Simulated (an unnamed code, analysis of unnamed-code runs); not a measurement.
# Charge state 0 of V_Br (site 2) in Li6MgBr8 (Fm-3m), part 2 of 2

How does the lattice of Li6MgBr8 (Fm-3m) respond to V_Br (site 2) at charge 0, and which states lie at the filling edge? The model is a cell of 60 host atoms with 1 Br taken out.

unnamed code; plane-wave PAW DFT, LDA; relaxation and single points of a defect supercell.

So far: The starting structure; Relaxing the atoms, LDA.

### Step 3. Single point

Level of this step: plane-wave PAW DFT, LDA; single point of a neutral defect supercell on the structure relaxed with LDA (unnamed code).

This run also reports how far each state near the gap is spread, and the spin density at the nuclei.

The input, q0_M1.point/input.yaml:

```yaml
crystal:
  checkpoint: "../q0_M1.relax_smeared.run"
  host: checkpoint
basis:
  ecutwfc: 420
  xc_grid: 2
hamiltonian:
  xc: lda
kpoints:
  mp_grid: { grid: [1, 1, 1] }
magnetization:
  spin_polarized: true
  initial_magnetization: 1
  spin_locking: { lock_magnetization: hard }
scf:
  occupations: { method: fermi_dirac, width: 0.01 }
  max_iter: 100
output:
  forces: true
  eigenvalues: true
  charged_corrections:
    epsilon: 3.52
    static_epsilon: 11.03
    defect_position: [0.25, 0.25, 0.75]
  eigenstates: { localisation: true }
  populations: true
  efg: {}
  band_densities: [{ bands: [v1, v1] }, { bands: [c1, c1] }]
  write_density: true
  write_potential: true
  volumetric_format: npy
  elf: true
checkpoint:
  write: "../q0_M1.point.run"
  compress: false
  write_wavefunctions: false
  write_every: 100000
```

Run with:

```bash
$ dft run input.yaml --threads 4 --pin off --max-ram 7536MiB --backend cpu --events-out ev --progress --plain --runs-dir out
```

Numbers of over 12 decimals in the logs are rounded to 6 here.

The program printed:

```text
[...]
crystal.checkpoint: the structure is that of <dir>, a `relax` run, at its step 5: its result, under lda at a charge of 0 e; 59 atoms read, 0 with a starting moment; no density is read with it (checkpoint.read); crystal.structure_sha256 for this input is
[...]
Crystal: 59 atoms, lattice volume = 1202.730 Å³
Basis set: ecut = 420 eV, 23583 PW (Γ), exchange–correlation on 144×144×144 points (8 copies of the dense FFT grid, shifted against one another)
Bands: 224, of which v1, the nominal top of the filled ones, is band 165 counted from 1 (164 counted from 0)
Symmetry: 1 space group operations
[...]
k-points: 1
[...]
Starting moments: Σ|m| = 1 μB on 59 of 59 sites
[...]
SCF iter   1: F=—  HF=-96052.850179 eV  |F-HF|=—  |Δ(HF+E_count)|=         —  Δρ=1.81e-2 (↑1.66e-2 ↓1.81e-2)  dr2=2.32e1  dr2_m=3.96e-2  M=1.000 μB ∫|m|=1.006 μB  β_m=0.30  ethr=3.10e-3  ⟨swp⟩=8.0  Hψ=2036  notcnv=0  defer=82
[...]
SCF iter   9: F=-96045.038285 eV  HF=-96045.038285 eV  |F-HF|=4.95e-9  |Δ(HF+E_count)|=   1.23e-8  Δρ=3.52e-7 (↑3.26e-7 ↓3.52e-7)  dr2=9.97e-9  dr2_m=1.07e-11  M=1.000 μB ∫|m|=1.023 μB  ethr=3.04e-11  ⟨swp⟩=33.5  Hψ=5239  notcnv=0
SCF 1 converged in 9 iterations: F = -96045.038285 eV  dr2 = 9.97e-9
[...]
SCF converged after 9 iterations
[...]
Magnetization: 1.0000 μB (165.0000 up, 164.0000 down)
Absolute magnetization: 1.0242 μB (∫|ρ↑−ρ↓|, with the PAW one-centre terms)
[...]
Per-site moments (μB) at R_I (Å): [(0.00234884, 1.094097), (0.023131, 1.089066), (0.0023484, 1.093940), [... 56 left out ...]
Free energy (F): -96045.038285 eV
[...]
Internal energy: -96045.038285 eV  (E = F + TS)
E sigma→0 (E₀):  -96045.038285 eV
Fermi energy:    6.465381 (↑ 6.732610, ↓ 4.678205) eV
[...]
--- Forces (eV/Å), atoms counted from 1 ---
  atom   1  Li     0.00073307     0.00024534    -0.00060877
  atom   2  Li    -0.00031908     0.00111434    -0.00027249
  [... 4 atoms left out ...]
  atom   7  Li    -0.00092320     0.00051446     0.00038225
  [... 1 atom left out ...]
  atom   9  Li    -0.00116322    -0.00053381    -0.00020540
  [... 3 atoms left out ...]
  atom  13  Li     0.00093013     0.00093719    -0.00000582
  [... 3 atoms left out ...]
  atom  17  Li    -0.00027984    -0.00003851    -0.00022365
  [... 3 atoms left out ...]
  atom  21  Li     0.00015735     0.00007770     0.00078361
  [... 14 atoms left out ...]
  atom  36  Br    -0.00028637    -0.00007679    -0.00051411
  [... 4 atoms left out ...]
  atom  41  Br    -0.00018808     0.00027503    -0.00011386
  [... 3 atoms left out ...]
  atom  45  Br    -0.00001182    -0.00032014    -0.00017864
  [... 7 atoms left out ...]
  atom  53  Br    -0.00028422    -0.00019680     0.00041184
  [... 6 atoms left out ...]
  max |Σ_I F_I| component: 2.43e-6 eV/Å
--- PAW observables at the nuclei: V_zz in 10²¹ V/m², potentials from the cell's mean, atoms counted from 1 ---
  [... 2 lines on atoms farther from the defect left out ...]
  atom   2  Li V_zz =    +0.014384   η = 0.6027   by run symmetry: allowed
            electrostatic potential = -165.537845 V   contact ρ = 91.220439 e/Å³   contact ρ_s (e/Å³): all electrons +0.046834, valence +0.045713
  [... 8 lines on atoms farther from the defect left out ...]
  atom   7  Li V_zz =    +0.014458   η = 0.6091   by run symmetry: allowed
[...]
atom   9  Li V_zz =    +0.014362   η = 0.6054   by run symmetry: allowed
[...]
atom  13  Li V_zz =    +0.014465   η = 0.6092   by run symmetry: allowed
[...]
atom  17  Li V_zz =    +0.014385   η = 0.6099   by run symmetry: allowed
[...]
atom  21  Li V_zz =    +0.014318   η = 0.6095   by run symmetry: allowed
[...]
atom  36  Br V_zz =    -1.592205   η = 0.7598   by run symmetry: allowed
[...]
atom  41  Br V_zz =    -1.580316   η = 0.7603   by run symmetry: allowed
[...]
atom  45  Br V_zz =    -1.587514   η = 0.7719   by run symmetry: allowed
[...]
atom  53  Br V_zz =    -1.601846   η = 0.7692   by run symmetry: allowed
[...]
--- Band table (eV) ---
[...]
--- Löwdin populations: 59 sites ---
  site symbol       q [e]    m [muB]
     0     Li      2.4136     0.0006
     1     Li      2.4420     0.0718
  [... 4 atoms left out ...]
     6     Li      2.4416     0.0710
  [... 1 atom left out ...]
     8     Li      2.4420     0.0718
  [... 3 atoms left out ...]
    12     Li      2.4415     0.0710
  [... 3 atoms left out ...]
    16     Li      2.4418     0.0714
  [... 3 atoms left out ...]
    20     Li      2.4416     0.0712
  [... 14 atoms left out ...]
    35     Br      7.5450     0.0095
  [... 4 atoms left out ...]
    40     Br      7.5450     0.0095
  [... 3 atoms left out ...]
    44     Br      7.5450     0.0095
  [... 7 atoms left out ...]
    52     Br      7.5450     0.0095
  [... 6 atoms left out ...]
  spilling = 0.008349 (of n_electrons = 329.000000)
--- Band densities, each state counted as filled ---
  window                                       electrons  max residual (eV)  cut levels
  bands: [v1, v1]                    1.000000 + 1.000000             1.8e-4           0
  bands: [c1, c1]                    1.000000 + 1.000000             2.9e-4           0
```

It took 22 s on 4 threads of Intel Xeon Platinum 8488C (Sapphire Rapids), shared host; peak memory 1.7 GiB.

In the SCF lines HF is the Harris–Foulkes energy and dr2 the Hartree energy of the density residual, in eV; the loop may stop once dr2 is under the threshold and the program's other checks hold. Hψ counts applications of the Hamiltonian.

From eigenstates.tsv, first k-point; energies on the run's zero. The participation number counts the atoms that a state is spread over, of 59; bands count from 0.

```tsv
spin	band	energy (eV)	occupation	participation	largest share on	share
down	158	2.285	1.00	25.6	Br31	0.07
down	159	2.285	1.00	22.8	Br35	0.10
down	160	2.285	1.00	22.8	Br33	0.09
down	161	2.572	1.00	35.1	Br29	0.05
down	162	2.572	1.00	35.2	Br31	0.06
down	163	2.572	1.00	35.1	Br30	0.05
down	164	6.774	0.00	16.7	Li2	0.10
down	165	7.340	0.00	27.4	Mg25	0.08
down	166	8.068	0.00	49.6	Br32	0.04
down	167	8.220	0.00	54.7	Li8	0.03
down	168	8.220	0.00	49.9	Li15	0.03
up	159	2.283	1.00	20.1	Br34	0.07
up	160	2.283	1.00	19.4	Br33	0.08
up	161	2.568	1.00	35.0	Br29	0.05
up	162	2.568	1.00	35.1	Br31	0.06
up	163	2.568	1.00	35.0	Br30	0.05
up	164	6.157	1.00	12.2	Li2	0.11
up	165	7.308	0.00	25.7	Mg25	0.08
up	166	8.063	0.00	49.4	Br32	0.04
up	167	8.204	0.00	57.1	Li8	0.03
up	168	8.204	0.00	52.7	Li20	0.03
up	169	8.204	0.00	54.6	Li10	0.03
```

Under LDA at the zone centre alone, the highest filled state is spin up, spread over 12 of 59 atoms, and the lowest empty one, 0.62 eV above it, is spin down, spread over 17 of 59 atoms.

Valence electrons by atom (Löwdin), nearest atoms first, with the excess over far atoms of the same element, which can also hold differences between inequivalent host sites (the log counts sites from 0):

```tsv
atom	distance from the centre (Å)	electrons	excess
Li2	2.64	2.442	0.027
Li9	2.64	2.442	0.027
Li17	2.65	2.442	0.027
Li21	2.66	2.442	0.026
Li7	2.66	2.442	0.026
Li13	2.66	2.442	0.026
Br53	3.72	7.545	0.004
Br41	3.72	7.545	0.004
```

The atoms' spheres hold 0.23 of the 1 μB, none over 0.03 μB.

Isotropic hyperfine couplings from the contact spin densities (Fermi contact term with core polarisation, no dipolar part), the largest:

```tsv
atom	isotope	distance from the centre (Å)	contact spin density (e/Å³)	A (MHz)
Br35	79Br	7.51	1.07	177.8
Br33	79Br	7.51	1.07	177.8
Br34	79Br	7.51	1.07	177.7
Br36	79Br	3.73	0.499	83.0
Br41	79Br	3.72	0.498	83.0
Br53	79Br	3.72	0.498	82.9
Br56	79Br	3.73	0.497	82.8
Br51	79Br	3.73	0.497	82.8
Br45	79Br	3.73	0.497	82.8
Br48	79Br	3.74	0.497	82.8
```

Spin density in the ac plane at fractional y = 0.250, through the centre, with atoms of Li and Br within 0.45 Å of it.

Values in units of 1e-2 e/Å³, 13 rows by 16 columns, each cell a mean:
```
0.1 0.1 0.4 0.7 0.8 0.5 0.1 0.1 0.1 0.0 0.0 0.0 0.0 0.0 0.0 0.1
0.1 0.5 1.3 2.0 2.1 1.5 0.8 0.2 0.0 0.0 0.0 0.0 0.0 0.0 0.0 0.0
0.3 1.3 2.2 2.7 2.8 2.4 1.6 0.6 0.1 0.1 0.0 0.0 0.0 0.0 0.0 0.1
0.3 1.5 2.3 2.9 2.9 2.5 1.8 0.6 0.2 0.1 0.0 0.0 0.0 0.0 0.1 0.2
0.1 0.8 1.6 2.2 2.4 1.8 1.0 0.3 0.0 0.0 0.0 0.0 0.0 0.0 0.0 0.0
0.1 0.1 0.6 1.1 1.2 0.8 0.2 0.1 0.1 0.0 0.0 0.0 0.0 0.0 0.0 0.1
0.1 0.1 0.0 0.2 0.3 0.1 0.1 0.1 0.0 0.1 0.1 0.0 0.0 0.1 0.1 0.0
0.0 0.0 0.0 0.1 0.1 0.0 0.0 0.0 0.1 0.2 0.1 0.1 0.1 0.1 0.2 0.2
0.0 0.0 0.0 0.0 0.0 0.0 0.0 0.0 0.1 0.1 0.1 0.0 0.0 0.0 0.1 0.1
0.0 0.0 0.0 0.0 0.0 0.0 0.0 0.0 0.0 0.1 0.0 0.1 0.1 0.0 0.1 0.0
0.0 0.0 0.0 0.0 0.0 0.0 0.0 0.0 0.1 0.1 0.0 0.0 0.0 0.0 0.1 0.1
0.0 0.0 0.0 0.0 0.1 0.0 0.0 0.0 0.1 0.2 0.1 0.1 0.1 0.1 0.2 0.2
0.0 0.1 0.0 0.1 0.3 0.0 0.1 0.1 0.0 0.1 0.1 0.0 0.0 0.1 0.1 0.1
```
Columns run along a (10.6 Å), rows up along c (10.6 Å). Atoms in or near the plane, at fractional coordinates: Li at (0.00, 0.25), Li at (0.50, 0.75), Li at (0.00, 0.75), Li at (0.50, 0.25), Li at (0.25, 0.00), Li at (0.75, 0.50), Li at (0.25, 0.50), Li at (0.75, 0.00), Br at (0.25, 0.25), Br at (0.75, 0.75), Br at (0.75, 0.25), Br at (0.00, 0.00), Br at (0.50, 0.50), Br at (0.00, 0.50) and more.

Electrostatic potential energy in the ac plane at fractional y = 0.250, through the centre, with atoms of Li and Br within 0.45 Å of it. With pseudopotentials it is smooth inside the atoms' cores, unlike the true potential.

Ten even steps from '_' (-70 eV) to '@' (9 eV), each cell a mean:
```
__..**@@@@@@##++**%%@@@@%%==____..**@@@@@@##++**%%@@@@%%==__
++**%%@@@@@@@@%%%%@@@@@@@@%%++++**%%@@@@@@@@%%%%@@@@@@@@%%++
@@@@@@@@@@@@@@@@@@@@@@@@@@@@@@@@@@@@@@@@@@@@@@@@@@@@@@@@@@@@
@@@@@@@@@@@@@@@@@@@@@@@@@@@@@@@@@@@@@@@@@@@@%%%%@@@@@@@@@@@@
##%%@@@@@@@@@@@@@@@@@@@@@@@@####%%@@@@@@%%==::::**@@@@@@@@##
==**%%@@@@@@@@@@@@@@@@@@@@%%++==**%%@@@@**..____::%%@@@@%%++
++##%%@@@@@@@@@@@@@@@@@@@@%%**++##%%@@@@##::____--%%@@@@%%**
%%@@@@@@@@@@@@@@@@@@@@@@@@@@%%%%@@@@@@@@@@##++++%%@@@@@@@@%%
@@@@@@@@@@@@@@@@@@@@@@@@@@@@@@@@@@@@@@@@@@@@@@@@@@@@@@@@@@@@
%%%%@@@@@@@@@@@@@@@@@@@@@@@@%%%%%%@@@@@@@@@@@@@@@@@@@@@@@@%%
::==##@@@@@@%%####%%@@@@@@**::::==%%@@@@@@%%####%%@@@@@@**--
____++@@@@%%**++++##@@@@%%--____..**@@@@%%**++++##@@@@%%--__
__..**@@@@@@##++**%%@@@@%%==____::##@@@@@@##++**%%@@@@%%++__
++##%%@@@@@@@@%%%%@@@@@@@@%%**++##@@@@@@@@@@%%%%@@@@@@@@%%**
@@@@@@@@@@@@@@@@@@@@@@@@@@@@@@@@@@@@@@@@@@@@@@@@@@@@@@@@@@@@
@@@@@@@@@@@@@@%%%%@@@@@@@@@@@@@@@@@@@@@@@@@@%%%%@@@@@@@@@@@@
##%%@@@@@@%%==::::**@@@@@@%%####%%@@@@@@%%==::::**@@@@@@@@##
==**%%@@@@**..____::%%@@@@##++==**%%@@@@**..____::%%@@@@%%++
++##%%@@@@##::____--%%@@@@%%**++##%%@@@@##::____--%%@@@@%%**
%%@@@@@@@@@@##++++%%@@@@@@@@%%%%@@@@@@@@@@##++++%%@@@@@@@@%%
@@@@@@@@@@@@@@@@@@@@@@@@@@@@@@@@@@@@@@@@@@@@@@@@@@@@@@@@@@@@
%%%%@@@@@@@@@@@@@@@@@@@@@@@@%%%%@@@@@@@@@@@@@@@@@@@@@@@@@@%%
::==%%@@@@@@%%####%%@@@@@@**--::++%%@@@@@@%%####%%@@@@@@##--
____++@@@@%%**++++##@@@@%%--____..**@@@@%%**++++##@@@@%%==__
```
Columns run along a (10.6 Å; values clipped at the 3rd and 97th percentile), rows up along c (10.6 Å). Atoms in or near the plane, at fractional coordinates: Li at (0.00, 0.25), Li at (0.50, 0.75), Li at (0.00, 0.75), Li at (0.50, 0.25), Li at (0.25, 0.00), Li at (0.75, 0.50), Li at (0.25, 0.50), Li at (0.75, 0.00), Br at (0.25, 0.25), Br at (0.75, 0.75), Br at (0.75, 0.25), Br at (0.00, 0.00), Br at (0.50, 0.50), Br at (0.00, 0.50) and more.

Valence density in the ac plane at fractional y = 0.250, through the centre, with atoms of Li and Br within 0.45 Å of it. It is the smooth field of the valence electrons, not physical close to the nuclei.

Ten steps, logarithmic in the rise over the least value, from '_' (0.0 e/Å³) to '@' (6.0 e/Å³), each cell a mean:
```
++**++==::..++%%%%--..--++**++++**++==::..++%%%%--..::==**++
**++==--..____::..____::--++****++==::..__..::::____..--++**
==--::..________________::----==--::......::::::........----
......____________________..............--==++====::........
++--______________________..==++--__..--++******++==::....==
@@##..____________________--%%@@##::::==++**==++**++--..--%%
%%**..____________________::##%%**..::--++**++++**++--..::##
::..________________________::::..__..::==++****++--::..__::
::::..__________________....::::::......::--------........::
++==--::______________..::==++++==--::............__..::--==
****++--..__::++==....::==++******++--..__::++==....::==++**
--++**==::..##@@@@==..--++**++==****==::..**@@@@==..--++**++
++**++==::..++%%##--..::==**++++**++--::..++%%##--..::==****
**++==::..__..::..____::--++++**++==::..__..::..____..--==++
----::......::::::........::------::......::::::........::--
..........--==++====::..__..............--==++====::..__....
++--....--++******++==::....==++--__..--++******++==::....==
@@##::::==****==++**++--..==%%@@##::::==****==++**++--..--%%
%%**..::--++**++++**++--..--##%%++..::--++**++++**==--..::##
::..__..::==++****++--::..__::::..__..::==++****++--::..__::
::::......::--------........::::::......::--------........::
++==--::............__..::--==++==--..............__..::--==
****++--..__::++==....::==++******++--..__::++==....::==++**
==****==::..**@@@@==..--++**++==**++==::..**@@@@==..::++**++
```
Columns run along a (10.6 Å), rows up along c (10.6 Å). Atoms in or near the plane, at fractional coordinates: Li at (0.00, 0.25), Li at (0.50, 0.75), Li at (0.00, 0.75), Li at (0.50, 0.25), Li at (0.25, 0.00), Li at (0.75, 0.50), Li at (0.25, 0.50), Li at (0.75, 0.00), Br at (0.25, 0.25), Br at (0.75, 0.75), Br at (0.75, 0.25), Br at (0.00, 0.00), Br at (0.50, 0.50), Br at (0.00, 0.50) and more.

From the caveats of place-levels on the LDA run of this state at the zone centre alone, each cut to its opening words:

- charge 0 (1 μB): its only k-point is the zone centre, where a defect's energies can be off by tenths of an eV or more

### Step 4. What came out

```
charge                                                                 : 0
total moment                                                           : 1.00 μB, locked in the input
energy gained in the first finished relaxation of this state as set up : 0.55 eV, from the randomly displaced start
largest displacement from the ideal sites                              : 0.03 Å
atoms nearest to the centre                                            : Li 2.64, Li 2.64, Li 2.65, Li 2.66, Li 2.66, Li 2.66 Å
highest filled state at the first k-point                              : spin up, spread over 12 of 59 atoms
lowest empty state at the first k-point                                : 0.62 eV above it, spin down, spread over 17 of 59 atoms
largest contact hyperfine coupling                                     : 178 MHz (79Br, Br35)
```

What this shows: At charge 0 the cell relaxes by 0.55 eV from its start (a figure that depends in part on that start) in its first finished relaxation; after the last one (LDA) atoms stand up to 0.03 Å from the ideal sites; at the first k-point the highest filled state is spread over 12 of 59 atoms and the lowest empty one lies 0.62 eV above it. place-levels (LDA) holds charge 0 at 1 μB. The energy fell by 0.553 eV from the randomly displaced start; against the sites as typed, Br40 ends farthest off, by 0.03 Å, once the mean shift is taken out. What this leaves open: sampling at the zone centre alone can move energies of charged and open-shell states by tenths of an eV or more in cells of this size; LDA makes the gap too small and tends to spread out bound carriers.

[Logs are printed without paths, hosts, clocks, repeated set-up lines and the standing remarks that a program may print on its own settings, such as how far it seeks lower states.]

[Hosts, paths, dates, database ids (printed as entryN), source tags and the programs' standing remarks are cut or masked in the printed files.]

[A defect's name tells the site on which it was built; relaxed atoms can leave that site.]

[For some hosts the program warned that the k-mesh of the response run may be too coarse for force constants and the static dielectric constant; such warnings are not shown here.]
